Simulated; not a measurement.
## AlBO3 (R-3c):Sr_Al, thermodynamic levels from a 80-atom cell

Charge states of Sr_Al in AlBO3 (R-3c), set against the band edges. Model: a cell of 80 host atoms with 1 Al taken out and 1 Sr put in.

Method: place-levels on HSE06 runs: charge-transition levels and formation energies with image-charge correction and potential alignment at the atomic sites.

In doubt: the hybrid run may have settled on a false gap or state (in some of the runs), so the values of those runs are not to be relied on.

## 1. Set-up

The cell holds 80 atoms: 15 Al, 16 B, 48 O and 1 Sr. Its edges and angles: a = 10.516 Å, b = 10.516 Å, c = 10.516 Å, α = 50.4°, β = 50.4°, γ = 50.4°. It derives from AlBO3 (space group R-3c). Nearest the centre at fractional (0.500, 0.500, 0.500): Sr71 at 0.00 Å, O16 at 1.93 Å, O30 at 1.93 Å, O57 at 1.93 Å, O69 at 1.93 Å, O45 at 1.93 Å, O38 at 1.93 Å, B53 at 2.83 Å.

As a file:

```xyz
80
Lattice="4.4753 2.5838 9.1583 -4.4753 2.5838 9.1583 0.0000 -5.1676 9.1583" Properties=species:S:1:pos:R:3 pbc="T T T"
Al    0.0000    0.0000    0.0000
Al    0.0000    0.0000    6.8687
B     0.0000    0.0000    3.4343
B     0.0000    0.0000   10.3030
O    -1.5468    0.0953    8.0135
O     0.8560    1.2919    8.0135
O    -0.6908    1.3872    5.7239
O     1.5468   -0.0953    5.7239
O    -0.8560   -1.2919    5.7239
O     0.6908   -1.3872    8.0135
Al    0.0000   -2.5838    4.5791
Al    0.0000   -2.5838   11.4478
B     0.0000   -2.5838    8.0135
B     0.0000   -2.5838   14.8822
O    -1.5468   -2.4885   12.5926
O     0.8560   -1.2919   12.5926
O    -0.6908   -1.1966   10.3030
O     1.5468   -2.6791   10.3030
O    -0.8560   -3.8757   10.3030
O     0.6908   -3.9711   12.5926
Al   -2.2377    1.2919    4.5791
Al   -2.2377    1.2919   11.4478
B    -2.2377    1.2919    8.0135
B    -2.2377    1.2919   14.8822
O    -3.7845    1.3872   12.5926
O    -1.3817    2.5838   12.5926
O    -2.9285    2.6791   10.3030
O    -0.6908    1.1966   10.3030
O    -3.0936    0.0000   10.3030
O    -1.5468   -0.0953   12.5926
Al   -2.2377   -1.2919    9.1583
Al   -2.2377   -1.2919   16.0270
B    -2.2377   -1.2919   12.5926
B    -2.2377   -1.2919   19.4613
O    -3.7845   -1.1966   17.1717
O    -1.3817    0.0000   17.1717
O    -2.9285    0.0953   14.8822
O    -0.6908   -1.3872   14.8822
O    -3.0936   -2.5838   14.8822
O    -1.5468   -2.6791   17.1717
Al    2.2377    1.2919    4.5791
Al    2.2377    1.2919   11.4478
B     2.2377    1.2919    8.0135
B     2.2377    1.2919   14.8822
O     0.6908    1.3872   12.5926
O     3.0936    2.5838   12.5926
O     1.5468    2.6791   10.3030
O     3.7845    1.1966   10.3030
O     1.3817    0.0000   10.3030
O     2.9285   -0.0953   12.5926
Al    2.2377   -1.2919    9.1583
Al    2.2377   -1.2919   16.0270
B     2.2377   -1.2919   12.5926
B     2.2377   -1.2919   19.4613
O     0.6908   -1.1966   17.1717
O     3.0936    0.0000   17.1717
O     1.5468    0.0953   14.8822
O     3.7845   -1.3872   14.8822
O     1.3817   -2.5838   14.8822
O     2.9285   -2.6791   17.1717
Al    0.0000    2.5838    9.1583
Al    0.0000    2.5838   16.0270
B     0.0000    2.5838   12.5926
B     0.0000    2.5838   19.4613
O    -1.5468    2.6791   17.1717
O     0.8560    3.8757   17.1717
O    -0.6908    3.9711   14.8822
O     1.5468    2.4885   14.8822
O    -0.8560    1.2919   14.8822
O     0.6908    1.1966   17.1717
Sr    0.0000    0.0000   13.7374
Al    0.0000    0.0000   20.6061
B     0.0000    0.0000   17.1717
B     0.0000    0.0000   24.0404
O    -1.5468    0.0953   21.7509
O     0.8560    1.2919   21.7509
O    -0.6908    1.3872   19.4613
O     1.5468   -0.0953   19.4613
O    -0.8560   -1.2919   19.4613
O     0.6908   -1.3872   21.7509
```

The host's dielectric constants go in as inputs: (3.35, 3.35, 3.06) for the electrons alone, (8.63, 8.63, 8.51) with the ions, computed on the host (DFPT, PBEsol).

The cell's shortest repeat is 9.0 Å.

## 2. The runs of each charge state

A transition level is the Fermi level at which two charge states cost the same, so each charge needs its own total energy, at its own relaxed structure.

Each atom starts 0.05 Å or so off its site in a random direction: a symmetric start keeps its symmetry, and would miss off-centre moves and Jahn–Teller distortions. Forces are taken at one point at (¼, ¼, ¼). The cell holds 1 electron more than the neutral one, with a uniform background that keeps it neutral on the whole.

One state's input; the others differ in charge, spin, start and seed, and in occupations where the table says so.

Input file qm1.relax/input.yaml:

```yaml
crystal:
  lattice:
    - [2.23765212, 1.29190906, 4.57913253]
    - [-2.23765212, 1.29190906, 4.57913253]
    - [0.0, -2.58381811, 4.57913253]
  atoms:
    - { symbol: Al, position: [0.0, 0.0, 0.0] }
    - { symbol: Al, position: [0.5, 0.5, 0.5] }
    - { symbol: B, position: [0.25, 0.25, 0.25] }
    - { symbol: B, position: [0.75, 0.75, 0.75] }
    - { symbol: O, position: [0.25, 0.941263, 0.558737] }
    - { symbol: O, position: [0.941263, 0.558737, 0.25] }
    - { symbol: O, position: [0.441263, 0.75, 0.058737] }
    - { symbol: O, position: [0.75, 0.058737, 0.441263] }
    - { symbol: O, position: [0.058737, 0.441263, 0.75] }
    - { symbol: O, position: [0.558737, 0.25, 0.941263] }
  supercell: [2, 2, 2]
  defects: [{ substitution: { at: 70, symbol: Sr } }]
total_charge: -1
basis:
  ecutwfc: 420
  xc_grid: 2
hamiltonian:
  xc: pbesol
kpoints:
  mp_grid: { grid: [1, 1, 1], shift: [0.25, 0.25, 0.25] }
scf:
  occupations: { method: fixed }
  max_iter: 100
output:
  forces: true
  charged_corrections:
    epsilon: [3.35, 3.35, 3.06]
    static_epsilon: [8.63, 8.63, 8.51]
    defect_position: [0.5, 0.5, 0.5]
relax:
  f_tol: 0.02
  max_steps: 60
  random_displacement: { amplitude: 0.05, seed: 6258 }
checkpoint:
  write: "../qm1.relax.run"
  compress: false
  write_wavefunctions: true
  write_every: 100000
```

Launch:

```
$ dft run input.yaml --threads 32 --pin off --max-ram 84787MiB --backend cuda --events-out ev --progress --plain --runs-dir out --max-vram 78GiB
```

Exact exchange opens the gap and lessens the self-interaction that spreads bound carriers; this run is a single point that starts from the saved hybrid relaxation.

The run of this state that the levels use, under HSE06:

Input file qm1.hybq/input.yaml:

```yaml
crystal:
  checkpoint: "../qm1.hrelax.run"
  host: checkpoint
total_charge: -1
basis:
  ecutwfc: 420
  xc_grid: 2
hamiltonian:
  xc: hse06
kpoints:
  mp_grid: { grid: [1, 1, 1], shift: [0.25, 0.25, 0.25] }
scf:
  occupations: { method: fermi_dirac, width: 0.01 }
  max_iter: 100
output:
  forces: true
  charged_corrections:
    epsilon: [3.35, 3.35, 3.06]
    static_epsilon: [8.63, 8.63, 8.51]
    defect_position: [0.5, 0.5, 0.5]
  eigenvalues: true
checkpoint:
  read: "../qm1.hrelax.run"
  write: "../qm1.hybq.run"
  compress: false
  write_wavefunctions: false
  write_every: 100000
```

Relaxations under PBEsol at one point at (¼, ¼, ¼); times on 1 × NVIDIA GB200 with 32 threads of Arm Neoverse V2, shared host:

```tsv
charge	moment (μB)	occupations	outcome	steps	largest displacement against the far atoms (Å)	time
−1	0	fixed	converged	5	0.37	3.8 s
0	1	fixed	not converged	3	-	7.4 s
0	1	fermi-dirac	converged	7	0.37	8 s
```

Relaxations under HSE06 at the zone centre alone; times on 1 × NVIDIA GB200 with 32 threads of Arm Neoverse V2, shared host:

```tsv
charge	moment (μB)	occupations	outcome	steps	largest displacement against the far atoms (Å)	time
−1	0	fixed	converged	4	0.37	11 s
0	1	fermi-dirac	converged	14	0.59	70 s
```

Single points under HSE06 at one point at (¼, ¼, ¼); times on 1 × NVIDIA GB200 with 32 threads of Arm Neoverse V2, shared host:

```tsv
charge	moment (μB)	occupations	outcome	time
−1	0	fermi-dirac	converged	5.2 s
0	1	fermi-dirac	converged	10 s
```

Distances (Å) from Sr71 to the nearest atoms after relaxation with HSE06:

```tsv
charge	moment (μB)	1.	2.	3.	4.	5.	6.
−1	0	O 2.27	O 2.27	O 2.27	O 2.27	O 2.27	O 2.27
0	1	O 2.25	O 2.26	O 2.28	O 2.28	O 2.29	O 2.35
```

## 3. Placing the levels, HSE06, the zone centre alone

Exact exchange opens the gap and lessens the self-interaction that spreads bound carriers; this run is a single point that starts from the saved hybrid relaxation.

qm1.hyb/input.yaml, as its differences from qm1.hybq/input.yaml of step 2:

```diff
@@ -10,3 +10,3 @@
 kpoints:
-  mp_grid: { grid: [1, 1, 1], shift: [0.25, 0.25, 0.25] }
+  mp_grid: { grid: [1, 1, 1] }
 scf:
@@ -21,5 +21,6 @@
   eigenvalues: true
+  eigenstates: { localisation: true }
 checkpoint:
   read: "../qm1.hrelax.run"
-  write: "../qm1.hybq.run"
+  write: "../qm1.hyb.run"
   compress: false
```

It took 4.6 s on 1 × NVIDIA GB200 with 32 threads of Arm Neoverse V2, shared host; peak memory 1.7 GiB; 17 s of CPU time.

Input file levels.hyb.yaml:

```yaml
host:
  run: host.hyb.run
states: [qm1.hyb.run, q0_M1.hyb.run]
geometry_from:
  qm1.hyb.run: qm1.hrelax.run
  q0_M1.hyb.run: q0_M1.hrelax.run
  host.hyb.run: host.hrelax.run
chemical_potentials:
  Al:
    energy: -537.828069
    dataset: <sha256 of the dataset>
  Sr:
    energy: -3546.774523
    dataset: "<sha256 of the dataset>"
```

Launch:

```
$ dft place-levels levels.hyb.yaml -- --threads 32 --pin off --max-ram 84787MiB
```

Numbers of over 12 decimals in the logs are rounded to 6 here.

Output:

```text
(0/-1) 0.994 eV above the valence edge, 6.954 eV under the conduction edge
formation energy of charge 0: +5.987 eV with the Fermi level at the valence edge
formation energy of charge -1: +6.981 eV with the Fermi level at the valence edge
  edges by hse06, gap 7.948 eV; the host is sampled to repeats of 8.95 Å
[... the lines on each state left out ...]
```

Elapsed: 0.14 s, on 32 threads.

Under HSE06 the gap is 7.95 eV, (0/−1) 0.99 eV.

## 4. What a wrong or other choice does

In this try the input is made faulty on purpose, to show what that does.

A choice is tested by changing it alone.

levels.hyb.try.yaml is levels.hyb.yaml with these lines changed:

```diff
+epsilon: [3.35, 3.35, 3.06]
+static_epsilon: [3.35, 3.35, 3.06]
```

Launch:

```
$ dft place-levels levels.hyb.try.yaml -- --threads 32 --pin off --max-ram 84787MiB
```

Output:

```text
(0/-1) 1.307 eV above the valence edge, 6.641 eV under the conduction edge
formation energy of charge 0: +5.987 eV with the Fermi level at the valence edge
formation energy of charge -1: +7.294 eV with the Fermi level at the valence edge
  edges by hse06, gap 7.948 eV; the host is sampled to repeats of 8.95 Å
[... the lines on each state left out ...]
```

The job ended after 0.12 s (32 threads of Arm Neoverse V2, shared host).

The change: the electronic dielectric constant for relaxed ions.

Levels in eV above the valence top; the changed ones are not the defect's:

```tsv
	gap (eV)	(0/−1)
changed	7.95	1.31
as set up	7.95	0.99
```

The largest shift is 0.31 eV.

## 5. Levels against the band edges, HSE06, one point at (¼, ¼, ¼)

A charged cell interacts with its images and the background, and its potential has another zero than the host's. place-levels removes the first by a point-charge model, screened by the static dielectric constant since the ions have relaxed around the charge, and the second by comparing potentials at atoms far from the defect.

The host is a run of the defect-free crystal in the same cutoffs, grids and k-points, so that basis and sampling errors cancel in part in the differences. The host is run in a cell of 10 atoms on a matching mesh. Its band edges are searched through the zone by a band path, so the gap is smaller than, or equal to, that on the mesh. Chemical potentials are energies per atom of Al (fcc) and Sr (fcc), run with the same functional and cutoff.

Input file levels.hybq.yaml:

```yaml
host:
  run: host.hybq.run
states: [qm1.hybq.run, q0_M1.hybq.run]
geometry_from:
  qm1.hybq.run: qm1.hrelax.run
  q0_M1.hybq.run: q0_M1.hrelax.run
  host.hybq.run: host.hrelax.run
chemical_potentials:
  Al:
    energy: -537.828069
    dataset: <sha256 of the dataset>
  Sr:
    energy: -3546.774523
    dataset: "<sha256 of the dataset>"
```

Launch:

```
$ dft place-levels levels.hybq.yaml -- --threads 32 --pin off --max-ram 84787MiB
```

Output:

```text
(0/-1) 0.974 eV above the valence edge, 6.974 eV under the conduction edge
formation energy of charge 0: +5.998 eV with the Fermi level at the valence edge
formation energy of charge -1: +6.973 eV with the Fermi level at the valence edge
  edges by hse06, gap 7.948 eV; the host is sampled to repeats of 8.95 Å
  the defect's cells are sampled to repeats of 8.95 Å, like sampling
  charge 0: +0.000 eV for its dipole among its images, +0.000 omitted
  charge -1: -41428.1740 eV with its correction of +0.113 eV, at epsilon [8.63, 8.63, 8.51], aligned at sites: +0.1655 eV, mean over 35 atomic sites at or beyond 4.48 Å from the defect at [0.5000, 0.5000, 0.5000], with -0.078854 for the charge's moments and [...]
  of the host: a hybrid's levels can ripple along a path where its exchange mesh is coarse, and an extremum then takes the crest, of which none of its warnings tells: converge the edges in the exchange mesh (kpoints.mp_grid)
  of states[1] (q0_M1.hybq.run): its alignment with the host at atomic sites is doubtful: the mean over the far sites moves by +0.1518 eV from their farther parts to their nearer, more than 0.05 eV. [...]
  of states[0] (qm1.hybq.run): how wide its charge is, is not read beside other atoms or cores, and a band state would take no correction. [...]
```

The job ended after 0.13 s (32 threads).

Under HSE06 the gap is 7.95 eV, (0/−1) 0.97 eV.

Levels between the charges placed, in eV above the valence top:

```tsv
	gap (eV)	(0/−1)
HSE06	7.95	0.97
```

Corrections by state:

```tsv
charge	moment (μB)	image terms and alignment (eV)	band filling (eV)	ε used	over the lowest of its charge, as the program ranks them, band filling apart (eV)
0	1.0	0.000	-	-	0.000
−1	0.0	0.113	-	principal values (8.51, 8.63, 8.63)	0.000
```

From the program's caveats on the states, each cut to its opening words:

- charge 0 (1 μB): its alignment with the host at atomic sites is doubtful: the mean over the far sites moves by +0.1518 eV from their farther parts to their nearer, more than [...]
- charge 0 (1 μB): its displacements don't fall off away from the defect: farther atoms stand 0.037 Å off the host's places
- charge 0 (1 μB): flagged: stability check not made
- charge −1: how wide its charge is, is not read beside other atoms or cores, and a band state would take no correction
- charge −1: its alignment with the host at atomic sites is doubtful: the mean over the far sites moves by +0.1239 eV from their farther parts to their nearer, more than [...]
- charge −1: the far atoms show a dipole or second moment of the defect's charge, for which the correction takes or leaves out 0.079 eV: further moments aren't read, and [...]
- charge −1: its displacements don't fall off away from the defect: farther atoms stand 0.03 Å off the host's places

Chemical potentials of the elements' reference phases, run alike. Formation energies (elemental references), with the Fermi level at the valence top and at the conduction bottom (gap 7.95 eV):

```tsv
charge	at valence top (eV)	at conduction bottom (eV)	correction included (eV)
0	6.00	6.00	0.00
−1	6.97	-0.98	0.11
```

```tsv
Fermi level (eV)	lowest formation energy (eV)
0.00	6.00
0.72	6.00
1.44	5.53
2.17	4.81
2.89	4.08
3.61	3.36
4.34	2.63
5.06	1.91
5.78	1.19
6.50	0.47
7.23	-0.25
7.95	-0.98
```

## 6. Levels against the band edges, PBE0 form with 0.308 exact exchange

PBE0 form with 0.308 exact exchange on the same structure is run to see how far the result rests on the functional.

qm1.hyb2/input.yaml, as its differences from qm1.hyb/input.yaml of step 3:

```diff
@@ -8,3 +8,3 @@
 hamiltonian:
-  xc: hse06
+  xc: { preset: pbe0, exx: 0.308 }
 kpoints:
@@ -21,6 +21,5 @@
   eigenvalues: true
-  eigenstates: { localisation: true }
 checkpoint:
   read: "../qm1.hrelax.run"
-  write: "../qm1.hyb.run"
+  write: "../qm1.hyb2.run"
   compress: false
```

Elapsed: 3.8 s, on 1 × NVIDIA GB200 with 32 threads; peak memory 1.7 GiB; 12 s of CPU time.

Input file levels.hyb2.yaml:

```yaml
host:
  run: host.hyb2.run
states: [qm1.hyb2.run, q0_M1.hyb2.run]
geometry_from:
  qm1.hyb2.run: qm1.hrelax.run
  q0_M1.hyb2.run: q0_M1.hrelax.run
  host.hyb2.run: host.hrelax.run
```

Launch:

```
$ dft place-levels levels.hyb2.yaml -- --threads 32 --pin off --max-ram 84787MiB
```

Output:

```text
(0/-1) 1.704 eV above the valence edge, 7.672 eV under the conduction edge
  edges by {"exchange":"pbe","correlation":"pbe","exx":{"coeff":0.308,"omega":null}}, gap 9.376 eV; the host is sampled to repeats of 8.95 Å
[... the lines on each state left out ...]
```

Elapsed: 0.13 s, on 32 threads.

Under PBE0 form with 0.308 exact exchange the gap is 9.38 eV, (0/−1) 1.70 eV; the stage before (HSE06, at other k-points) gave a gap of 7.95 eV and levels within 0.73 eV of these.

## 7. Cost and result

Levels between neighbouring charges, in eV above each run's own valence top:

```tsv
	gap (eV)	(0/−1)	GPU time a state at this stage (restarts are quicker than cold starts)
HSE06, zone centre alone	7.95	0.99	7.1 s
HSE06, (¼, ¼, ¼)	7.95	0.97	7.7 s
PBE0 form with 0.308 exact exchange on HSE06 structures, zone centre alone	9.38	1.70	4.9 s
```

## 8. Results

```yaml
gap_of_the_host: 7.95 eV (HSE06)
level_0_minus_1: 0.97 eV above the valence top
lowest_of_the_charges_placed_just_above_the_valence_top_0p02_ev: 0
lowest_of_the_charges_placed_just_below_the_conduction_bottom_0p02_ev: −1
lowest_formation_energy_at_mid_gap_of_the_charges_run_elemental_references: 3.00 eV
```

Of the charges placed (−1 and 0), the lowest changes at 0.97 eV (0/−1) above the valence top, in a gap of 7.95 eV. Charges above 0 and below −1 were not placed, so these runs say nothing of levels that involve them. States placed: 0 at 1 μB; −1 at 0 μB. Other spin states or structures, where not listed, weren't placed. Sr is taken at its element; compounds, which aren't counted here, bound the chemical potentials and would shift these formation energies. The program doubts the alignment of potentials for at least one state, a sign that the cell is small. What this leaves open: one k-point off the zone centre stands for the whole zone; the images are only 9.0 Å apart; where a gas molecule sets a chemical potential or the host's formation energy, its binding is uncorrected.

[Logs are printed without paths, hosts, clocks, repeated set-up lines and the standing remarks that a program may print on its own settings, such as how far it seeks lower states.]

[Hosts, paths, dates, database ids (printed as entryN), source tags and the programs' standing remarks are cut or masked in the printed files.]

[Where a table of states has a column of steps, it counts the stored structures, which are thinned; the runs took as many ionic steps or more.]

[A defect's name tells the site on which it was built; relaxed atoms can leave that site.]

[For some hosts the program warned that the k-mesh of the response run may be too coarse for force constants and the static dielectric constant; such warnings are not shown here.]
